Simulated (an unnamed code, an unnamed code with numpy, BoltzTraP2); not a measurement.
# Carriers in SrC2, part 3 of 4

Wanted: the gap, valleys, effective masses and constant-relaxation-time transport of SrC2.

unnamed code; DFT PBEsol, scalar-relativistic, plane waves, PAW.

So far. Step 4 (Band mesh and path): On this path the gap is indirect, 1.54 eV, with the valence top between Γ and M and the conduction bottom at X. The least direct gap is 2.36 eV. Step 7 (Curvature at the band edges): The refined gap is 1.545 eV, 3 meV under the value on the ground-state mesh, which misses an extremum.

**8. Boltzmann transport at constant relaxation time**

The bands are interpolated by star functions and summed on a fine mesh. With rigid bands and one relaxation time τ, the Seebeck coefficient is free of τ and the conductivities scale with it.

This step: DFT PBEsol, scalar-relativistic, plane waves, PAW (unnamed code with numpy post-processing).

This step gave:

```
hole density-of-states mass at 300 K     : 5.11 m_e, all valleys
electron density-of-states mass at 300 K : 0.903 m_e, all valleys; rough where light
gap used                                 : 1.545 eV
```

Rigid bands, constant relaxation time; rows that the mesh does not resolve are left out; y agrees with x. Transport, by row, the first 40 of 48 rows:

```
T (K)  doping (cm^-3, + holes)  mu - E_VBM (eV)  S x (uV/K)  S z (uV/K)  sigma/tau x (1/(Ω m s))  sigma/tau z (1/(Ω m s))  kappa_e/tau x (W/(m K s))  kappa_e/tau z (W/(m K s))  S² sigma/tau x (W/(m K² s))  S² sigma/tau z (W/(m K² s))  R_H, B along z (cm³/C)  Lorenz number (1e-8 V²/K²)  conductivity mass (m_e)  minority/majority carriers  mean S with tau ~ 1/DOS (uV/K)
  300                 -1.00e21            1.937       -27.6       -27.2                  4.51e19                  7.18e19                    3.26e14                    5.20e14                      3.44e10                      5.30e10                -0.00423                        2.41                    0.522                    8.40e-34                           -16.6
  300                 -3.00e20            1.722       -59.2       -59.2                  1.41e19                  2.26e19                    9.72e13                    1.57e14                      4.96e10                      7.93e10                  -0.014                         2.3                    0.498                    1.10e-29                           -39.3
  300                 -1.00e20            1.625      -112.7      -109.5                  4.78e18                  7.82e18                    3.05e13                    5.01e13                      6.06e10                      9.38e10                 -0.0419                        2.13                    0.487                    1.40e-27                             -79
  300                 -3.00e19            1.566      -194.9      -189.7                  1.44e18                  2.43e18                    8.53e12                    1.42e13                      5.47e10                      8.74e10                  -0.141                        1.97                    0.478                    4.70e-26                          -151.8
  300                 -1.00e19             1.53      -282.6      -276.8                  4.80e17                  8.20e17                    2.74e12                    4.61e12                      3.83e10                      6.29e10                  -0.425                        1.89                    0.475                    5.90e-25                          -236.3
  300                 -3.00e18            1.495      -383.9      -377.9                  1.44e17                  2.47e17                    8.10e11                    1.36e12                      2.12e10                      3.53e10                   -1.41                        1.86                    0.474                    7.30e-24                          -336.3
  300                 -1.00e18            1.466      -477.9      -471.8                  4.79e16                  8.26e16                    2.69e11                    4.53e11                      1.09e10                      1.84e10                   -4.24                        1.85                    0.474                    6.80e-23                          -429.9
  300                 -1.00e17            1.406        -676      -669.8                  4.79e15                  8.26e15                    2.68e10                    4.52e10                       2.19e9                       3.71e9                   -42.4                        1.85                    0.474                    6.90e-21                          -627.8
  300                  1.00e17           0.2061       904.9       909.6                  6.72e14                  1.71e15                     3.55e9                    1.18e10                       5.51e8                       1.41e9                    64.1                        2.06                     2.77                    6.90e-21                           856.2
  300                  1.00e18           0.1466       706.5       711.2                  6.72e15                  1.71e16                    3.55e10                    1.18e11                       3.36e9                       8.64e9                    6.41                        2.06                     2.77                    6.90e-23                           657.8
  300                  3.00e18           0.1181       611.9       616.6                  2.02e16                  5.13e16                    1.07e11                    3.53e11                       7.55e9                      1.95e10                    2.14                        2.06                     2.77                    7.70e-24                           563.2
  300                  1.00e19           0.0868       508.3       513.1                  6.72e16                  1.71e17                    3.56e11                    1.18e12                      1.74e10                      4.50e10                   0.641                        2.06                     2.77                    6.90e-25                           459.8
  300                  3.00e19           0.0578         414       419.3                  2.02e17                  5.12e17                    1.07e12                    3.55e12                      3.46e10                      9.00e10                   0.214                        2.07                     2.77                    7.50e-26                           366.1
  300                  1.00e20           0.0245       311.7       318.5                  6.73e17                  1.70e18                    3.60e12                    1.20e13                      6.54e10                      1.73e11                   0.064                         2.1                     2.77                    6.20e-27                           265.6
  300                  3.00e20          -0.0098       220.8       232.3                  2.02e18                  5.07e18                    1.11e13                    3.73e13                      9.86e10                      2.73e11                  0.0213                        2.17                     2.78                    5.50e-28                           179.2
  300                  1.00e21          -0.0608         130       156.2                  6.65e18                  1.72e19                    3.92e13                    1.37e14                      1.12e11                      4.18e11                 0.00636                        2.36                     2.78                    2.30e-29                            96.2
  600                 -1.00e21            1.932       -54.6       -54.1                  4.49e19                  7.16e19                    6.25e14                    9.97e14                      1.34e11                      2.10e11                -0.00423                        2.32                    0.524                    5.30e-17                           -33.8
  600                 -3.00e20            1.711        -110      -109.4                  1.40e19                  2.25e19                    1.78e14                    2.86e14                      1.69e11                      2.69e11                  -0.014                        2.12                    0.502                    1.30e-14                           -77.7
  600                 -1.00e20              1.6      -184.1      -181.8                  4.73e18                  7.68e18                    5.59e13                    9.13e13                      1.60e11                      2.54e11                  -0.042                        1.97                    0.493                    3.20e-13                          -142.5
  600                 -3.00e19            1.518      -279.3      -275.8                  1.42e18                  2.34e18                    1.62e13                    2.67e13                      1.11e11                      1.78e11                   -0.14                         1.9                    0.489                    5.30e-12                          -232.6
  600                 -1.00e19            1.455      -371.3      -367.5                  4.76e17                  7.84e17                    5.34e12                    8.81e12                      6.56e10                      1.06e11                  -0.421                        1.87                    0.487                    5.30e-11                            -323
  600                 -3.00e18             1.39      -474.2      -470.2                  1.43e17                  2.36e17                    1.59e12                    2.63e12                      3.21e10                      5.21e10                   -1.41                        1.86                    0.487                    6.20e-10                          -425.2
  600                 -1.00e18            1.333      -568.6      -564.5                  4.76e16                  7.86e16                    5.31e11                    8.77e11                      1.54e10                      2.50e10                   -4.22                        1.86                    0.487                     5.60e-9                          -519.5
  600                 -1.00e17            1.214      -766.9      -762.8                  4.76e15                  7.86e15                    5.30e10                    8.76e10                       2.80e9                       4.57e9                   -42.2                        1.86                    0.487                     5.70e-7                          -717.7
  600                  1.00e17           0.4699       987.1        1034                  6.06e14                  1.92e15                     5.41e9                    2.53e10                       5.90e8                       2.05e9                      64                        1.92                      2.7                     5.70e-7                           953.3
  600                  1.00e18           0.3508       788.7       835.8                  6.06e15                  1.92e16                    5.39e10                    2.53e11                       3.77e9                      1.34e10                     6.4                        1.92                      2.7                     5.70e-9                             755
  600                  3.00e18            0.294         694       741.1                  1.82e16                  5.75e16                    1.62e11                    7.58e11                       8.76e9                      3.16e10                    2.13                        1.92                      2.7                    6.30e-10                           660.4
  600                  1.00e19           0.2316       590.3       637.5                  6.06e16                  1.92e17                    5.39e11                    2.53e12                      2.11e10                      7.79e10                    0.64                        1.92                      2.7                    5.60e-11                           556.8
  600                  3.00e19           0.1744       495.8       543.1                  1.82e17                  5.76e17                    1.62e12                    7.58e12                      4.46e10                      1.70e11                   0.213                        1.92                      2.7                    6.20e-12                           462.4
  600                  1.00e20           0.1108       392.6       440.3                  6.04e17                  1.92e18                    5.39e12                    2.53e13                      9.30e10                      3.73e11                  0.0639                        1.92                      2.7                    5.50e-13                           359.9
  600                  3.00e20           0.0503       299.3       348.2                  1.80e18                  5.82e18                    1.62e13                    7.56e13                      1.61e11                      7.06e11                  0.0213                        1.91                     2.69                    5.60e-14                           268.8
  600                  1.00e21          -0.0245       200.5       252.1                  5.79e18                  2.01e19                    5.32e13                    2.49e14                      2.33e11                      1.28e12                 0.00635                        1.87                     2.67                    4.00e-15                           176.7
  900                 -1.00e21            1.923       -79.7       -79.2                  4.47e19                  7.12e19                    8.92e14                    1.42e15                      2.84e11                      4.46e11                -0.00423                        2.22                    0.527                    3.00e-11                           -51.5
  900                 -3.00e20             1.69      -149.7      -148.8                  1.39e19                  2.22e19                    2.52e14                    4.04e14                      3.11e11                      4.93e11                  -0.014                        2.02                    0.507                     2.00e-9                          -111.2
  900                 -1.00e20             1.56      -231.9      -230.2                  4.67e18                  7.55e18                    8.06e13                    1.30e14                      2.51e11                      4.00e11                 -0.0421                        1.92                      0.5                     3.20e-8                          -187.2
  900                 -3.00e19             1.45      -330.8      -328.5                  1.41e18                  2.28e18                    2.37e13                    3.85e13                      1.54e11                      2.46e11                   -0.14                        1.87                    0.497                     4.40e-7                          -283.1
  900                 -1.00e19             1.36        -424      -421.5                  4.70e17                  7.64e17                    7.85e12                    1.28e13                      8.45e10                      1.36e11                  -0.421                        1.86                    0.496                     4.20e-6                          -375.4
  900                 -3.00e18            1.265      -527.3      -524.7                  1.41e17                  2.29e17                    2.35e12                    3.84e12                      3.92e10                      6.31e10                    -1.4                        1.86                    0.496                     4.80e-5                          -478.3
  900                 -1.00e18            1.179      -621.7      -618.9                  4.70e16                  7.65e16                    7.92e11                    1.31e12                      1.82e10                      2.93e10                   -4.21                        1.89                    0.496                     4.30e-4                          -572.7
  900                 -1.00e17            1.003      -807.3      -790.6                  4.92e15                  8.05e15                    1.69e11                    4.99e11                       3.21e9                       5.03e9                     -40                         5.2                        -                        0.04                          -766.6
```

Mean of the diagonal. The Seebeck coefficient by p-type doping:

```
p-type doping (cm^-3)  300 K (μV/K)  600 K (μV/K)  900 K (μV/K)
               1.0e17           906          1003           574
               1.0e18           708           804           841
               3.0e18           613           710           752
               1.0e19           510           606           649
               3.0e19           416           512           554
               1.0e20           314           408           451
               3.0e20           225           316           357
               1.0e21           139           218           254
```

The density of states by energy, zero at the valence-band maximum; read off at these points:

```
energy (eV)  density of states (states/eV/cell)
       -1.5                                4.15
       -1.4                                3.33
       -1.3                                2.84
       -1.2                                2.13
       -1.1                                1.07
       -1.0                                1.83
       -0.9                                1.56
       -0.8                                1.34
       -0.7                                1.50
       -0.6                                1.70
       -0.5                                1.95
       -0.4                                2.38
       -0.3                                3.39
       -0.2                                3.62
       -0.1                                1.31
        0.0                               0.136
        0.1                                   0
        0.2                                   0
        0.3                                   0
        0.4                                   0
        0.5                                   0
        0.6                                   0
        0.7                                   0
        0.8                                   0
        0.9                                   0
        1.0                                   0
        1.1                                   0
        1.2                                   0
        1.3                                   0
        1.4                                   0
        1.5                                   0
        1.6                               0.074
        1.7                               0.140
        1.8                               0.169
        1.9                               0.207
        2.0                               0.255
        2.1                               0.276
        2.2                               0.316
        2.3                               0.347
        2.4                               0.368
        2.5                                0.41
        2.6                               0.436
        2.7                               0.491
        2.8                               0.506
        2.9                               0.541
        3.0                               0.572
```

Settings: bands on 16×16×16 points, 2110 star functions (5 a point), sums on 96×96×112; no shift of the gap.

The thermal density-of-states mass of electrons, 0.90 mₑ, agrees with 0.89 mₑ from the curvature and the valley count.

Measured cost of this study's runs, whether or not they are used above (unnamed code, PBEsol, SrC2, 3 atoms, cutoff 420 eV), all on 2 threads of AMD EPYC 7R43 (Zen 3), shared host:

| run | k-mesh | dense mesh | runs | wall time |
| --- | --- | --- | --- | --- |
| SCF | 6×6×6 | – | 1 | 0.71 s |
| relaxation of atoms | 10×10×10 | – | 1 | 9 s |
| SCF, dense-mesh levels and bands, from a saved state | 10×10×10 | 16×16×16 | 1 | 6.1 s |
| SCF and states at listed k-points, from a saved state | 10×10×10 | – | 3 | 2.2 to 4 s each |

(Part 3 of 4 ends here.)

[Launcher and loader lines and one remark on files are left out of these logs.]

[Logs are printed without paths, hosts, clocks, repeated set-up lines and the standing remarks that a program may print on its own settings, such as how far it seeks lower states.]

[Hosts, paths, dates, database ids (printed as entryN), source tags and the programs' standing remarks are cut or masked in the printed files.]
